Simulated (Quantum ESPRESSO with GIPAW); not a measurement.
# Working through the 35Cl shielding tensor of K2SnCl6

A GIPAW calculation (PBEsol, plane-wave PAW, Quantum ESPRESSO with GIPAW in a patched development version; no macroscopic shape term) gives this shielding tensor, in ppm and Cartesian axes, for one Cl site of K2SnCl6 (atom 4; bound to SnK4; site symmetry 4mm):

```
    253.01        0.00        0.00
      0.00      253.01        0.00
      0.00        0.00      889.04
```

The cell is the Fm-3m form of a database entry, atoms relaxed, static and at 0 K, with no spin-orbit coupling beside its heavy atoms.

**Task.** Find the isotropic shielding, the principal values, span and skew, and the reduced anisotropy and asymmetry.

1. The isotropic value is a third of the trace: (253.01 + 253.01 + 889.04) / 3 = 465.0 ppm.

2. Line positions depend to first order on the symmetric part alone, (σ + σᵀ)/2, which here differs from the tensor by rounding at most. Less the isotropic value it is

```
   -212.01        0.00        0.00
      0.00     -212.01        0.00
      0.00        0.00      424.02
```

3. For this traceless matrix D, let p = tr(D²)/6 = 44948 and q = det(D)/2 = 9529476. With φ = arccos(q / p^(3/2)) / 3 = 0.00°, the eigenvalues are 2√p cos(φ + 120°·m): 424.0, -212.0 and -212.0. So σ11 = 253.0, σ22 = 253.0 and σ33 = 889.0 ppm.

4. Span Ω = σ33 − σ11 = 636.0 ppm. Skew κ = 3(σ_iso − σ22)/Ω = 1.00.

5. In the Haeberlen order, zz is the value farthest from σ_iso (889.0), yy the nearest (253.0). The reduced anisotropy is σ_zz − σ_iso = 424.0 ppm and η = (σ_yy − σ_xx)/(σ_zz − σ_iso) = 0.00. η = 0 and κ = ±1 follow from the axis through the site.

6. From the shielding alone, a static powder pattern of a rigid site is 636.0 ppm wide, with its peak 636.0 ppm from the most shielded edge; the quadrupolar coupling of this nucleus reshapes it and can swamp it.

Wall times in the study that this comes from, which may hold more runs than are used here (PBEsol, K2SnCl6, 9 atoms, k-mesh 6×6×6, cutoff 55 Ry), all on 4 MPI ranks of Arm Neoverse V2, shared host:

| program | run | wall time |
| --- | --- | --- |
| Quantum ESPRESSO's pw.x | SCF | 55 s |
| Quantum ESPRESSO's gipaw.x | NMR shieldings | 12 min |

Each time is that of one step. Some steps read the files of earlier runs, which need not all be listed here.

[Banner, clock, file and message-heading lines were taken out of the pw.x and gipaw.x logs.]

[Logs are printed without paths, hosts, clocks, repeated set-up lines and the standing remarks that a program may print on its own settings, such as how far it seeks lower states.]

[Hosts, paths, dates, database ids (printed as entryN), source tags and the programs' standing remarks are cut or masked in the printed files.]

[This study's Quantum ESPRESSO runs used a patched development version (8.0dev).]
